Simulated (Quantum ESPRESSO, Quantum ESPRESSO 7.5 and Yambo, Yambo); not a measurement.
## BaS (Fm-3m): Bethe-Salpeter spectra with Yambo

Wanted: excitons and ε₂ of BaS (Fm-3m), with cost.

Main program and level: Quantum ESPRESSO 7.5 and Yambo 5.3.0; PBE and many-body steps on it, plane waves.

### 1. The starting structure

The structure is cubic, space group Fm-3m (No. 225). Conventional cell: a = 6.388 Å, b = 6.388 Å, c = 6.388 Å, α = 90.00°, β = 90.00°, γ = 90.00°. Nearest to Ba lie 6 S at 3.19 Å. S has 6 Ba at 3.19 Å nearest. Farther neighbours and most contacts between anions are not listed.

The cell and positions come from the Crystallography Open Database and are kept as given unless a step says otherwise.

### 2. Empty states on the mesh, 4×4×4 mesh, 310 bands

This step: Quantum ESPRESSO 7.5; DFT, PBE with spin-orbit coupling, plane waves, norm-conserving pseudopotentials.

The sums over transitions need many empty states on a uniform mesh; this step solves for them.

Contents of pw.in:

```
&control
  calculation = 'nscf'
  prefix = 'x'
  outdir = 'o'
  pseudo_dir = 'pseudo'
/
&system
  ibrav = 0
  nat = 2
  ntyp = 2
  ecutwfc = 40.0
  nbnd = 310
  force_symmorphic = .true.
  noncolin = .true.
  lspinorb = .true.
/
&electrons
  conv_thr = 1e-9
  electron_maxstep = 80
  diago_full_acc = .true.
  diago_thr_init = 5e-6
/
ATOMIC_SPECIES
  Ba 137.33 Ba.upf
  S 32.06 S.upf
CELL_PARAMETERS angstrom
  0.0000000000 3.1937500000 3.1937500000
  3.1937500000 0.0000000000 3.1937500000
  3.1937500000 3.1937500000 0.0000000000
ATOMIC_POSITIONS crystal
  Ba 0.0000000000 0.0000000000 0.0000000000
  S 0.5000000000 0.5000000000 0.5000000000
K_POINTS automatic
  4 4 4 0 0 0
```

Command:

```sh
$ OMP_NUM_THREADS=1 mpirun -n 4 pw.x -nk 4 -in pw.in > pw.out
```

What it wrote:

```text
Program PWSCF v.7.5 starts

     This program is part of the open-source Quantum ESPRESSO suite
     for quantum simulation of materials; please cite
         "P. Giannozzi et al., J. Phys.:Condens. Matter 21 395502 (2009);
         "P. Giannozzi et al., J. Phys.:Condens. Matter 29 465901 (2017);
         "P. Giannozzi et al., J. Chem. Phys. 152 154105 (2020);
     in publications or presentations arising from this work. More details at

     Atomic positions and unit cell read from directory:
     o/x.save/

     Message from routine setup:
[...]
33.3100  33.3100  35.9855  35.9855  36.0749  36.0749  36.9197  36.9197
     [... 27 further rows ...]
    94.0488  94.0488  94.0852  94.0852  95.5747  95.5747  95.5944  95.5944
    95.7118  95.7118  96.3000  96.3000  96.7515  96.7515

          k = 0.3536 0.0000 0.0000 (  1876 PWs)   bands (ev):

     [... further k-points ...]

     highest occupied, lowest unoccupied level (ev):     5.9427    8.0420

     XML data file, pseudopotentials, collected wavefunctions

=------------------------------------------------------------------------------=
   JOB DONE.
=------------------------------------------------------------------------------=
```

Run time: 31 s. Hardware: 4 MPI ranks of Arm Neoverse V2, shared host; peak memory 0.63 GiB; 2 min of CPU time.

Numbers from this step:

```
gap                                                           : 2.099 eV
k of the valence top                                          : 0, 0, 0
k of the conduction bottom                                    : 0, -0.5, -0.5
least direct gap                                              : 2.189 eV
k points computed                                             : 8
lowest point of the top converged band, above the valence top : 89.8930 eV
```

On this mesh the gap is 2.099 eV.

The density comes from a self-consistent run that is not shown, made with spin-orbit coupling and fully relativistic files.

### 3. Conversion and set-up

This step: Yambo 5.3.0; conversion and set-up on PBE with spin-orbit coupling, plane waves, norm-conserving pseudopotentials.

The states are converted to the many-body program's format and the q mesh is built.

Command:

```sh
$ (cd o/x.save; p2y > p2y.log; mv SAVE ../..); yambo > setup.log
```

What it wrote:

```text
 Yambo, version 5.3.0

 [02] CORE Variables Setup
 =========================

  [02.01] Unit cells
  ==================

  Cell kind             :  FCC
  Atoms in the cell     :  Ba  S
  number of Ba atoms    :  1
  number of S  atoms    :  1

  List of atomic masses
  Mass of Ba    :  137.3300
  Mass of S     :  32.06000

  List of atomic coordinates    : [cc]
  Ba1       :  0.000000  0.000000  0.000000  order 1
  S1       :  6.035313  6.035313  6.035313  order 2

  Alat factors          :  6.035313  6.035313  6.035313 [a.u.]
  Direct lattice volume :  439.6725 [a.u.]
[...]
==========================================

 IBZ Q-points                                      :   8
 BZ  Q-points                                      :   64

 K/Q-points units:
 rlu = crystal or reduced units; cc = cartesian coordinates; iku = interal k-units

 Q [1]          [rlu]:  0.000000  0.000000  0.000000
 Q [2]          [rlu]:  0.74313E-17  0.74313E-17  0.25000
 Q [3]          [rlu]: -0.14863E-16 -0.14863E-16 -0.50000
[...]
Q [7]          [rlu]: -0.14898E-16 -0.50000     -0.50000
 Q [8]          [rlu]:  0.250000 -0.500000 -0.250000

  [03.01] X indexes
  =================

   [03.01.01] Sigma indexes
   ========================

 [06] Game Over & Game summary
```

### 4. Screening and self-energy, 4×4×4 mesh, 310 bands, screening to 163.3 eV

G0W0 replaces the xc potential by the self-energy, built once from these orbitals. Only a window of levels is corrected, while the sums run over the empty bands that the input names.

This step: G0W0 on PBE with spin-orbit coupling, plane waves, norm-conserving pseudopotentials.

Contents of gw1.in:

```
HF_and_locXC
gw0
dyson
ppa
em1d
rim_cut
RandQpts= 1000000
RandGvec= 1 RL
EXXRLvcs= 40 Ry
VXCRLvcs= 160 Ry
Chimod= "HARTREE"
% BndsRnXp
 1 | 310 |
%
NGsBlkXp= 12 Ry
% LongDrXp
 1 | 1 | 1 |
%
% GbndRnge
 1 | 310 |
%
DysSolver= "n"
ExtendOut
PPAPntXp= 27.21138 eV
% QPkrange
 1 | 1 | 13 | 20 |
 7 | 7 | 13 | 20 |
%
```

Command:

```sh
$ OMP_NUM_THREADS=2 mpirun -n 2 yambo -F gw1.in -J gw1 -C gw1 > gw1.log
```

What it wrote:

```text
 Yambo, version 5.3.0

 [02] CORE Variables Setup
 =========================

  [... cell, symmetries and grids as in the set-up ...]

  [02.05] Energies & Occupations
  ==============================

  [X] === General ===
  [X] Electronic Temperature                        :  0.000000  0.000000 [eV K]
  [X] Bosonic    Temperature                        :  0.000000  0.000000 [eV K]
  [X] Finite Temperature mode                       : no
  [X] El. density                                   :  0.24558E+24 [cm-3]
[...]
QP @ state[ 1 ] b range                          :  13  20
   QP @ state[ 2 ] K range                          :   7   7
   QP @ state[ 2 ] b range                          :  13  20
   GF energies kind                                 : Perdew, Burke & Ernzerhof(X)+Perdew, Burke & Ernzerhof(C)
   GF WF`s kind                                     : Perdew, Burke & Ernzerhof(X)+Perdew, Burke & Ernzerhof(C)
   Xs energies kind                                 : Perdew, Burke & Ernzerhof(X)+Perdew, Burke & Ernzerhof(C)
   Xs WF`s kind                                     : Perdew, Burke & Ernzerhof(X)+Perdew, Burke & Ernzerhof(C)

 [11] Game Over & Game summary
```

Numbers from this step:

* G0W0 gap on the points computed: 3.507 eV
* starting gap on the mesh: 2.099 eV
* k of the valence top: 0, 0, 0
* k of the conduction bottom: 0, -0.5, -0.5
* least direct G0W0 gap on the computed points: 3.611 eV

The gap on the mesh goes from 2.10 eV to 3.51 eV, a correction of +1.41 eV.

The gap opens by 1.408 eV; the next steps shift the empty bands rigidly by 1.422 eV, the correction at the start's least direct gap.

### 5. Excitons

Light makes an electron and a hole together. The Bethe-Salpeter equation adds their screened attraction and their exchange, in a window of bands around the gap.

This step: Bethe-Salpeter equation on PBE with a scissors shift with spin-orbit coupling, plane waves, norm-conserving pseudopotentials.

Contents of bse4.in:

```
optics
bss
bse
em1s
dipoles
rim_cut
RandQpts= 1000000
RandGvec= 1 RL
Chimod= "HARTREE"
BSKmod= "SEX"
BSEmod= "resonant"
BSSmod= "d"
BSENGexx= 30 Ry
BSENGBlk= 6 Ry
% BSEQptR
 1 | 1 |
%
% BSEBands
 11 | 28 |
%
% BEnRange
 0 | 9 | eV
%
% BDmRange
 0.1 | 0.1 | eV
%
BEnSteps= 181
% BLongDir
 1 | 0 | 0 |
%
% BndsRnXs
 1 | 152 |
%
NGsBlkXs= 6 Ry
% LongDrXs
 1 | 1 | 1 |
%
% KfnQP_E
 1.422 | 1.0 | 1.0 |
%
WRbsWF
```

Command:

```sh
$ OMP_NUM_THREADS=2 mpirun -n 2 yambo -F bse4.in -J bse4 -C bse4 > bse4.log
```

What it wrote:

```text
 Yambo, version 5.3.0

 [02] CORE Variables Setup
 =========================

  [... cell, symmetries and grids as in the set-up ...]

  [02.05] Energies & Occupations
  ==============================

  [X] === General ===
  [X] Electronic Temperature                        :  0.000000  0.000000 [eV K]
  [X] Bosonic    Temperature                        :  0.000000  0.000000 [eV K]
  [X] Finite Temperature mode                       : no
  [X] El. density                                   :  0.24558E+24 [cm-3]
  [X] Fermi Level                                   :  5.942697 [eV]

  [X] === Gaps and Widths ===
  [X] Conduction Band Min                           :  2.099342 [eV]
  [X] Valence Band Max                              :  0.000000 [eV]
  [X] Filled Bands                                  :  16
  [X] Empty Bands                                   :   17  310
  [X] Direct Gap                                    :  2.188624 [eV]
  [X] Direct Gap localized at k                     :   7
  [X] Indirect Gap                                  :  2.099342 [eV]
  [X] Indirect Gap between kpts                     :   1   7
  [X] Last valence band width                       :  1.088787 [eV]
  [X] 1st conduction band width                     :  3.430294 [eV]

 [03] Transferred momenta grid and indexing
 ==========================================

 [BZ sampling] Q-grid is User defined and/or read from the database

 IBZ Q-points                                      :   8
 BZ  Q-points                                      :   64

 K/Q-points units:
 rlu = crystal or reduced units; cc = cartesian coordinates; iku = interal k-units

 Q [1]          [rlu]:  0.000000  0.000000  0.000000
 Q [2]          [rlu]:  0.74313E-17  0.74313E-17  0.25000
 Q [3]          [rlu]: -0.14863E-16 -0.14863E-16 -0.50000
 Q [4]          [rlu]:  0.74488E-17  0.25000      0.25000
 Q [5]          [rlu]:  0.16929E-16  0.25000      0.50000
 Q [6]          [rlu]: -0.14863E-16  0.25000     -0.25000
 Q [7]          [rlu]: -0.14898E-16 -0.50000     -0.50000
 Q [8]          [rlu]:  0.250000 -0.500000 -0.250000

  [03.01] X + BSE indexes
  =======================

   [03.01.01] Sigma indexes
   ========================

 [04] Coloumb potential Random Integration (RIM)
 ===============================================

  [04.01] RIM initialization
  ==========================

  * Diagonal components only detected *

  8 x (sBL volume)        :  0.070521 [a.u.]
  sBZ random points       :  1000000
  Points outside the sBZ  :   7987327
  RL volume               :  0.564170 [a.u.]
  Integrated volume       :  0.565065 [a.u.]

  [04.02] RIM integrals
  =====================

  Gamma point sphere radius             :  0.074942 [a.u.]
  Points outside the sphere             :   799513
  [Int_sBZ(q=0) 1/q^2]*(Vol_sBZ)^(-1/3) =:  7.764325
                                 should be <:  7.795600

  Summary of Coulomb integrals for non-metallic bands |Q|[au] RIM/Bare

  Q [1] 0.100000E-4 0.995988 * Q [2] 0.225398 1.066654
  Q [4] 0.260268 1.065697 * Q [6] 0.368074 1.027401
  Q [5] 0.431605 1.020783 * Q [3] 0.450797 1.018057
  Q [7] 0.520535 1.014668 * Q [8] 0.581976 1.011636

 [WARNING] [Xs] User bands 1-152 break level degeneracy

 [05] External/Internal QP corrections
 =====================================

 [QP_apply] Action to be applied: USER defined scissor

  [05.01]  QP corrections report
  ==============================

  [K+QP] === General ===
  [K+QP] Electronic Temperature                     :  0.000000  0.000000 [eV K]
  [K+QP] Bosonic    Temperature                     :  0.000000  0.000000 [eV K]
  [K+QP] Finite Temperature mode                    : no
  [K+QP] El. density                                :  0.24558E+24 [cm-3]
  [K+QP] Fermi Level                                :  0.000000 [eV]

  [K+QP] === Gaps and Widths ===
  [K+QP] Conduction Band Min                        :  3.521342 [eV]
  [K+QP] Valence Band Max                           :  0.000000 [eV]
  [K+QP] Filled Bands                               :  16
  [K+QP] Empty Bands                                :   17  310
  [K+QP] Direct Gap                                 :  3.610624 [eV]
  [K+QP] Direct Gap localized at k                  :   7
  [K+QP] Indirect Gap                               :  3.521342 [eV]
  [K+QP] Indirect Gap between kpts                  :   1   7
  [K+QP] Last valence band width                    :  1.088787 [eV]
  [K+QP] 1st conduction band width                  :  3.430294 [eV]

  [coarse-grid] Minimum Bare Gap        [ev]:  2.099342
  [coarse-grid] Minimum Gap Correction  [ev]:  1.422000

  Eqp @ K [1]
  -26.05607 -26.05607 -12.55788 -12.55788 -10.50018 -10.50018 -10.50018 -10.50018
   -10.379      -10.379     -0.14097     -0.14097     -0.10771E-08 -0.10609E-08 -0.17306E-09   0.0000
   5.004354  5.004354  5.258973  5.258973  5.258973  5.258973  5.325713  5.325713
    6.21284   6.21284   6.21284   6.21284   9.92759   9.92759  16.06340  16.06340
  Eqp @ K [2]
  -26.03373 -26.03373 -12.73721 -12.73721 -11.19841 -11.19841 -10.52063 -10.52063
  -9.474844 -9.474844 -1.177051 -1.177051 -0.680511 -0.680511 -0.627639 -0.627639
[...]
Eqp @ K [3]
[...]
Eqp @ K [4]
[...]
Eqp @ K [5]
[...]
[... 2 further k-points ...]
  Eqp @ K [8]
[...]
-9.651821 -9.651821 -1.143144 -1.143144 -0.583567 -0.583567 -0.443370 -0.443370
   5.659682  5.659682  5.696302  5.696302  7.702554  7.702554  8.284489  8.284489
    8.94847   8.94847  10.94281  10.94281  11.81618  11.81618  12.00802  12.00802

 [06] Dipoles
 ============

  [06.01] Setup: observables and procedures
  =========================================

  [WARNING] [x,Vnl] slows the Dipoles computation. To neglect it rename the ns.kb_pp file

  [WARNING] [r,Vnl^pseudo] included in position and velocity dipoles.

  [WARNING] In case H contains other non local terms, these are neglected

 [07] Static Dielectric Matrix
 =============================

 [WR./bse4//ndb.em1s]------------------------------------------------------------
  Brillouin Zone Q/K grids (IBZ/BZ)                :    8   64    8   64
  RL vectors                                       :  2421 [WF]
  Coulomb cutoff potential                         : none
  Electronic Temperature                           :  0.000000 [K]
  Bosonic    Temperature                           :  0.000000 [K]
  Static diel. fun.  energies                      : Perdew, Burke & Ernzerhof(X)+Perdew, Burke & Ernzerhof(C)
  wavefunctions                                    : Perdew, Burke & Ernzerhof(X)+Perdew, Burke & Ernzerhof(C)
  Global Gauge                                     : length
  X matrix size                                    :  137
  X band range                                     :    1  152
  X e/h energy range                               : -1.000000 -1.000000 [eV]
  X Time ordering                                  : T
  X Hxc Kernel                                     : HARTREE
  X Drude frequency                                :  0.000000  0.000000
  X poles                                          :  100.0000 [o/o]
  RL vectors in the sum                            :  2421
  [r,Vnl] included                                 : yes
  Field direction                                  :  0.577350E-5  0.577350E-5  0.577350E-5
  BZ energy Double Grid                            : no
  BZ energy DbGd points                            : 0
  BZ Q point size factor                           : -1.000000
  X Optical Averaged directions                    : none

 [08] Bethe Salpeter Equation driver
 ===================================

  [08.01] Bethe Salpeter Equation @q1
  ===================================

   [08.01.01] Transition pre-analysis @q1
   ======================================

   [08.01.02] Transition Groups build-up @q1
   =========================================

   [BSK] Transition groups (total):  16
   [BSK] Size (resonant):   4608
   [BSK]         (total):   4608
   [BSK] N. of matrices :  1

   [08.01.03] Loading Dipoles @q1
   ==============================

   [08.01.04] Independent Particles properties @q1
   ===============================================

   ==========================================================

   [BSE] Exchange components :  1291
   [BSE] Correlation components :   137   459

    [08.01.05.01] Screened interaction header I/O
    =============================================

    [08.01.05.02] Main kernel loop
    ==============================

    [08.01.05.03] Wave-Function Phases
    ==================================

    [BSE] WF phases found       :  19.35764 [o/o]

   [08.01.06] BSE solver(s) @q1
   ============================

   [08.01.07] Diago Solver @q1
   ===========================

 [11] Game Over & Game summary
```

Numbers from this step:

```yaml
transitions_in_the_window: 4608
direct_gap_of_the_transition_levels: 3.611 eV
lowest_state: 3.090 eV
first_strong_exciton_over_a_fiftieth_of_the_strongest_listed: 3.096 eV
binding_of_the_lowest_state_below_the_direct_gap: 0.5206 eV
coulomb_term_of_one_mesh_cell: 0.5356 eV
```

The binding is 0.97 times the screened Coulomb term of one mesh cell (0.54 eV), so it is not shown settled.

The lowest state lies at 3.090 eV, 0.521 eV under the direct gap.

Lines within 3 meV are set at the lowest of them, and the highest group, which the list may cut short, is left out. Lines of the exciton spectrum (strongest = 100):

| position (eV) | lines merged | strength, relative |
| --- | --- | --- |
| 3.090 | 1 | 0.0 |
| 3.096 | 3 | 11 |
| 3.104 | 2 | 0.0 |
| 3.108 | 3 | 0.0 |
| 3.119 | 3 | 100 |
| 3.237 | 5 | 0.0 |
| 3.251 | 4 | 0.0 |

The ε₂ has structure finer than the step of the table below, so its rows give means over 0.2 eV, whole bins alone (the curve runs from 0 to 9 eV). Peaks (eV: height): BSE 3.25: 4.58, 3.95: 5.14, 4.90: 7.00, 5.65: 15.2, 6.45: 12.9, 7.05: 5.88, 8.35: 6.22; no electron-hole interaction 4.40: 3.81, 5.50: 7.68, 6.25: 8.64, 6.85: 9.33, 7.20: 7.53, 7.50: 7.35, 8.15: 7.92.

Field along x; broadening 0.1 eV; transition window only. Limits: finite bands, cutoff and mesh; exciton not shown settled in the k mesh. ε₂ against photon energy; means over each step:

| photon energy (eV) | BSE | no electron-hole interaction |
| --- | --- | --- |
| 0.2 | 0.0349 | 0.0245 |
| 0.4 | 0.0382 | 0.0264 |
| 0.6 | 0.0420 | 0.0285 |
| 0.8 | 0.0465 | 0.0309 |
| 1.0 | 0.0519 | 0.0336 |
| 1.2 | 0.0585 | 0.0368 |
| 1.4 | 0.0667 | 0.0406 |
| 1.6 | 0.0773 | 0.0452 |
| 1.8 | 0.0913 | 0.0507 |
| 2.0 | 0.111 | 0.0577 |
| 2.2 | 0.140 | 0.0667 |
| 2.4 | 0.189 | 0.0788 |
| 2.6 | 0.286 | 0.0961 |
| 2.8 | 0.552 | 0.123 |
| 3.0 | 1.91 | 0.171 |
| 3.2 | 4.15 | 0.283 |
| 3.4 | 2.15 | 0.718 |
| 3.6 | 1.48 | 2.41 |
| 3.8 | 3.25 | 2.05 |
| 4.0 | 4.11 | 0.957 |
| 4.2 | 1.69 | 1.67 |
| 4.4 | 2.81 | 3.62 |
| 4.6 | 4.96 | 1.85 |
| 4.8 | 5.23 | 1.10 |
| 5.0 | 5.43 | 2.16 |
| 5.2 | 2.78 | 2.58 |
| 5.4 | 3.45 | 5.22 |
| 5.6 | 11.5 | 4.85 |
| 5.8 | 10.1 | 1.98 |
| 6.0 | 3.86 | 3.33 |
| 6.2 | 4.87 | 7.64 |
| 6.4 | 11.4 | 6.26 |
| 6.6 | 8.52 | 3.76 |
| 6.8 | 4.85 | 7.84 |
| 7.0 | 5.14 | 6.34 |
| 7.2 | 4.75 | 6.71 |
| 7.4 | 5.00 | 6.61 |
| 7.6 | 3.68 | 6.03 |
| 7.8 | 3.05 | 5.21 |
| 8.0 | 4.35 | 6.91 |
| 8.2 | 4.78 | 6.87 |
| 8.4 | 5.36 | 5.52 |
| 8.6 | 3.62 | 4.41 |
| 8.8 | 2.69 | 5.84 |

[end of part 1 of 3]

[Paths, hosts, dates, memory and timing lines, banners, echoed tables and standing remarks are left out of the program output.]

[Logs are printed without paths, hosts, clocks, repeated set-up lines and the standing remarks that a program may print on its own settings, such as how far it seeks lower states.]

[Runs of the session that timed out or met a known fault of the program may be left out.]

[Hosts, paths, dates, database ids (printed as entryN), source tags and the programs' standing remarks are cut or masked in the printed files.]
